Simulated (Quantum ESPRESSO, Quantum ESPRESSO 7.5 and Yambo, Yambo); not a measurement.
**Mg2Si (Fm-3m): G0W0 with Yambo, start to end**

Aim: the G0W0 gap of Mg2Si (Fm-3m) on PBE, step by step.

Calculated with Quantum ESPRESSO 7.5 and Yambo 5.3.0; PBE and many-body steps on it, plane waves.

This is a report of a sequence of runs, with most program output left out.

**1. The structure**

The structure is cubic, space group Fm-3m (No. 225). Conventional cell: a = 6.350 Å, b = 6.350 Å, c = 6.350 Å, α = 90.00°, β = 90.00°, γ = 90.00°. Nearest to Mg lie 4 Si at 2.75 Å. Nearest to Si lie 8 Mg at 2.75 Å. Farther neighbours are not listed.

The cell and positions come from the Crystallography Open Database and are kept as given unless a step says otherwise.

**2. Ground state**

This step: Quantum ESPRESSO 7.5; DFT, PBE, plane waves, norm-conserving pseudopotentials.

The ground-state density comes first.

Input file pw.in:

```
&control
  calculation = 'scf'
  prefix = 'x'
  outdir = 'o'
  pseudo_dir = 'pseudo'
/
&system
  ibrav = 0
  nat = 3
  ntyp = 2
  ecutwfc = 76.0
  nbnd = 17
  force_symmorphic = .true.
/
&electrons
  conv_thr = 1e-10
  electron_maxstep = 80
  mixing_beta = 0.5
/
ATOMIC_SPECIES
  Mg 24.305 Mg.upf
  Si 28.085 Si.upf
CELL_PARAMETERS angstrom
  -0.0000000000 3.1750000000 3.1750000000
  3.1750000000 -0.0000000000 3.1750000000
  3.1750000000 3.1750000000 -0.0000000000
ATOMIC_POSITIONS crystal
  Mg 0.2500000000 0.2500000000 0.2500000000
  Mg 0.7500000000 0.7500000000 0.7500000000
  Si 0.0000000000 0.0000000000 0.0000000000
K_POINTS automatic
  6 6 6 0 0 0
```

The run is started by

```console
> OMP_NUM_THREADS=1 mpirun -n 4 pw.x -nk 4 -in pw.in > pw.out
```

Run time: 6.8 s. Hardware: 4 MPI ranks of Arm Neoverse V1, shared host; peak memory 0.29 GiB.

Numbers from this step:

| Quantity | Value |
| --- | --- |
| total energy | -3348.0865 eV |
| gap | 0.2028 eV |
| k of the valence top | 0, 0, 0 |
| k of the conduction bottom | 0, -0.5, -0.5 |
| least direct gap | 1.861 eV |

The gap is indirect, with the least direct gap 1.66 eV higher.

**3. Bands along the symmetry lines**

The cheap functional maps the bands first; the places of the edges decide which points the dearer methods must see.

Input file pw.in:

```
&control
  calculation = 'bands'
  prefix = 'x'
  outdir = 'o'
  pseudo_dir = 'pseudo'
/
&system
  ibrav = 0
  nat = 3
  ntyp = 2
  ecutwfc = 76.0
  nbnd = 18
  force_symmorphic = .true.
/
&electrons
  conv_thr = 1e-9
  electron_maxstep = 80
  diago_full_acc = .true.
  diago_thr_init = 5e-6
/
ATOMIC_SPECIES
  Mg 24.305 Mg.upf
  Si 28.085 Si.upf
CELL_PARAMETERS angstrom
  -0.0000000000 3.1750000000 3.1750000000
  3.1750000000 -0.0000000000 3.1750000000
  3.1750000000 3.1750000000 -0.0000000000
ATOMIC_POSITIONS crystal
  Mg 0.2500000000 0.2500000000 0.2500000000
  Mg 0.7500000000 0.7500000000 0.7500000000
  Si 0.0000000000 0.0000000000 0.0000000000
K_POINTS crystal
  50
  0.00000000 0.00000000 0.00000000 1
  0.06250000 0.00000000 0.06250000 1
  0.12500000 0.00000000 0.12500000 1
  0.18750000 0.00000000 0.18750000 1
  0.25000000 0.00000000 0.25000000 1
  0.31250000 0.00000000 0.31250000 1
  0.37500000 0.00000000 0.37500000 1
  0.43750000 0.00000000 0.43750000 1
  0.50000000 0.00000000 0.50000000 1
  0.51562500 0.03125000 0.51562500 1
  0.53125000 0.06250000 0.53125000 1
  0.54687500 0.09375000 0.54687500 1
  0.56250000 0.12500000 0.56250000 1
  0.57812500 0.15625000 0.57812500 1
  0.59375000 0.18750000 0.59375000 1
  0.60937500 0.21875000 0.60937500 1
  0.62500000 0.25000000 0.62500000 1
  0.37500000 0.37500000 0.75000000 1
  0.32812500 0.32812500 0.65625000 1
  0.28125000 0.28125000 0.56250000 1
  0.23437500 0.23437500 0.46875000 1
  0.18750000 0.18750000 0.37500000 1
  0.14062500 0.14062500 0.28125000 1
  0.09375000 0.09375000 0.18750000 1
  0.04687500 0.04687500 0.09375000 1
  0.00000000 0.00000000 0.00000000 1
  0.06250000 0.06250000 0.06250000 1
  0.12500000 0.12500000 0.12500000 1
  0.18750000 0.18750000 0.18750000 1
  0.25000000 0.25000000 0.25000000 1
  0.31250000 0.31250000 0.31250000 1
  0.37500000 0.37500000 0.37500000 1
  0.43750000 0.43750000 0.43750000 1
  0.50000000 0.50000000 0.50000000 1
  0.50000000 0.46875000 0.53125000 1
  0.50000000 0.43750000 0.56250000 1
  0.50000000 0.40625000 0.59375000 1
  0.50000000 0.37500000 0.62500000 1
  0.50000000 0.34375000 0.65625000 1
  0.50000000 0.31250000 0.68750000 1
  0.50000000 0.28125000 0.71875000 1
  0.50000000 0.25000000 0.75000000 1
  0.50000000 0.21875000 0.71875000 1
  0.50000000 0.18750000 0.68750000 1
  0.50000000 0.15625000 0.65625000 1
  0.50000000 0.12500000 0.62500000 1
  0.50000000 0.09375000 0.59375000 1
  0.50000000 0.06250000 0.56250000 1
  0.50000000 0.03125000 0.53125000 1
  0.50000000 0.00000000 0.50000000 1
```

Run time: 6.1 s. Hardware: 4 MPI ranks; peak memory 0.24 GiB; 24 s of CPU time.

This step gave:

- gap: 0.2027 eV
- k of the valence top: 0, 0, 0
- k of the conduction bottom: 0.5, 0, 0.5
- least direct gap: 1.861 eV

The gap is 0.203 eV, as in the run before at this level.

Electronic bands along the path, in eV, zero at the top of the highest filled band:

```
    point  band 9  band 10  band 11  band 12  band 13  band 14  band 15  band 16
        Γ   -9.12     0.00     0.00     0.00     1.86     2.56     2.56     2.56
  halfway   -8.39    -2.42    -1.26    -1.26     1.22     1.79     4.80     4.80
        X   -7.13    -4.44    -1.95    -1.95     0.20     0.41     7.94     7.94
  halfway   -7.12    -4.33    -2.60    -1.87     0.39     1.26     7.04     7.29
        U   -7.15    -4.01    -3.44    -1.63     0.70     2.98     5.86     6.08
jump to K   -7.15    -4.01    -3.44    -1.63     0.70     2.98     5.86     6.08
  halfway   -8.32    -2.90    -1.97    -0.39     2.37     3.38     3.46     3.79
        Γ   -9.12     0.00     0.00     0.00     1.86     2.56     2.56     2.56
  halfway   -8.58    -2.79    -0.43    -0.43     1.65     3.02     3.02     4.82
        L   -7.69    -4.76    -0.70    -0.70     1.25     2.55     2.55     5.01
  halfway   -7.43    -4.38    -2.49    -1.47     2.16     2.40     4.51     5.07
        W   -7.08    -3.60    -3.60    -2.66     2.67     3.57     3.57     3.90
  halfway   -7.11    -4.23    -2.66    -2.37     1.17     1.50     5.87     6.01
        X   -7.13    -4.44    -1.95    -1.95     0.20     0.41     7.94     7.94
```

**4. Empty states on the mesh, 4×4×4 mesh, 157 bands**

The sums over transitions need many empty states on a uniform mesh; this step solves for them.

Input file pw.in:

```
&control
  calculation = 'nscf'
  prefix = 'x'
  outdir = 'o'
  pseudo_dir = 'pseudo'
/
&system
  ibrav = 0
  nat = 3
  ntyp = 2
  ecutwfc = 76.0
  nbnd = 157
  force_symmorphic = .true.
/
&electrons
  conv_thr = 1e-9
  electron_maxstep = 80
  diago_full_acc = .true.
  diago_thr_init = 5e-6
/
ATOMIC_SPECIES
  Mg 24.305 Mg.upf
  Si 28.085 Si.upf
CELL_PARAMETERS angstrom
  -0.0000000000 3.1750000000 3.1750000000
  3.1750000000 -0.0000000000 3.1750000000
  3.1750000000 3.1750000000 -0.0000000000
ATOMIC_POSITIONS crystal
  Mg 0.2500000000 0.2500000000 0.2500000000
  Mg 0.7500000000 0.7500000000 0.7500000000
  Si 0.0000000000 0.0000000000 0.0000000000
K_POINTS automatic
  4 4 4 0 0 0
```

Elapsed: 14 s, on 4 MPI ranks; peak memory 0.47 GiB; 54 s of CPU time.

Numbers from this step:

| Item | Value |
| --- | --- |
| gap | 0.2027 eV |
| k of the valence top | 0, 0, 0 |
| k of the conduction bottom | 0, -0.5, -0.5 |
| least direct gap | 1.861 eV |
| k points computed | 8 |
| lowest point of the top converged band, above the valence top | 89.2123 eV |

On this mesh the gap is 0.203 eV.

**5. Conversion and set-up**

This step: Yambo 5.3.0; conversion and set-up on PBE, plane waves, norm-conserving pseudopotentials.

The states are converted to the many-body program's format and the q mesh is built.

The run is started by

```console
> (cd o/x.save; p2y > p2y.log; mv SAVE ../..); yambo > setup.log
```

**6. Screening and self-energy, 4×4×4 mesh, 157 bands, screening to 163.3 eV**

Now the one-shot GW correction: screening in the RPA, then the self-energy of the levels asked for.

This step: G0W0 on PBE, plane waves, norm-conserving pseudopotentials.

Input file gw1.in:

```
HF_and_locXC
gw0
dyson
ppa
em1d
rim_cut
RandQpts= 1000000
RandGvec= 1 RL
EXXRLvcs= 76 Ry
VXCRLvcs= 304 Ry
Chimod= "HARTREE"
% BndsRnXp
 1 | 157 |
%
NGsBlkXp= 12 Ry
% LongDrXp
 1 | 1 | 1 |
%
% GbndRnge
 1 | 157 |
%
DysSolver= "n"
ExtendOut
PPAPntXp= 27.21138 eV
% QPkrange
 1 | 1 | 11 | 14 |
 7 | 7 | 11 | 14 |
%
```

The run is started by

```console
> OMP_NUM_THREADS=1 mpirun -n 4 yambo -F gw1.in -J gw1 -C gw1 > gw1.log
```

Numbers from this step:

```
G0W0 gap on the points computed              : 0.6433 eV
starting gap on the mesh                     : 0.2027 eV
k of the valence top                         : 0, 0, 0
k of the conduction bottom                   : 0, -0.5, -0.5
least direct G0W0 gap on the computed points : 2.359 eV
Z at the valence top                         : 0.7599
Z at the conduction bottom                   : 0.7819
```

The gap on the mesh goes from 0.20 eV to 0.64 eV, a correction of +0.44 eV.

Limits: finite bands, cutoff and mesh; coarse k mesh. v1 is the top filled band, c1 the lowest empty one. Levels before and after the correction, in eV, zero at the valence-band top of each column:

```csv
,conduction bottom,valence top
Kohn-Sham,0.20,0.00
G0W0,0.64,0.00
```

```
                         level  energy (eV)
Kohn-Sham              Γ v2-v1        0.000
Kohn-Sham                 Γ c1        1.861
Kohn-Sham                 Γ c2        2.564
Kohn-Sham  (0 -0.5 -0.5) v2-v1       -1.947
Kohn-Sham     (0 -0.5 -0.5) c1        0.203
Kohn-Sham     (0 -0.5 -0.5) c2        0.407
     G0W0              Γ v2-v1        0.000
     G0W0                 Γ c1        2.359
     G0W0                 Γ c2        3.276
     G0W0  (0 -0.5 -0.5) v2-v1       -1.952
     G0W0     (0 -0.5 -0.5) c1        0.643
     G0W0     (0 -0.5 -0.5) c2        1.018
```

**7. Where the time went**

Times are wall times on the hardware named with each run, good to a factor of about two.

| step | time | memory (GiB) |
| --- | --- | --- |
| ground state | 6.8 s | 0.29 |
| bands along the symmetry lines | 6.1 s | 0.24 |
| empty states on the mesh | 14 s | 0.47 |

**8. Outcome**

| Item | Value |
| --- | --- |
| PBE gap | 0.20 eV, indirect |
| G0W0 gap on the mesh | 0.64 eV |
| GW settings | 4×4×4 mesh, 157 bands, screening to 163.3 eV, Godby-Needs plasmon pole |
| known limits | not at the basis limit; coarse k mesh |

G0W0 moves the gap on the mesh from 0.20 eV to 0.64 eV (+0.44 eV), with Z of 0.76 and 0.78 at the edges. Only 2 of the mesh's irreducible points were corrected, so a valley elsewhere could overtake. The dearest step here is «screening and self-energy». Bands and cutoff are finite, so the gap is not at the basis limit. The miss can reach some tenths of an eV and take either sign; the mesh is an error of its own. In the G0W0 run levels were corrected at 2 k points alone, so a gap called «on the mesh» is the least over those, and an edge elsewhere would be missed. The 4×4×4 mesh is coarse for this cell, which bears on the long-range parts of exchange and screening.

[Paths, hosts, dates, memory and timing lines, banners, echoed tables and standing remarks are left out of the program output.]

[Logs are printed without paths, hosts, clocks, repeated set-up lines and the standing remarks that a program may print on its own settings, such as how far it seeks lower states.]

[Runs of the session that timed out or met a known fault of the program may be left out.]

[Hosts, paths, dates, database ids (printed as entryN), source tags and the programs' standing remarks are cut or masked in the printed files.]
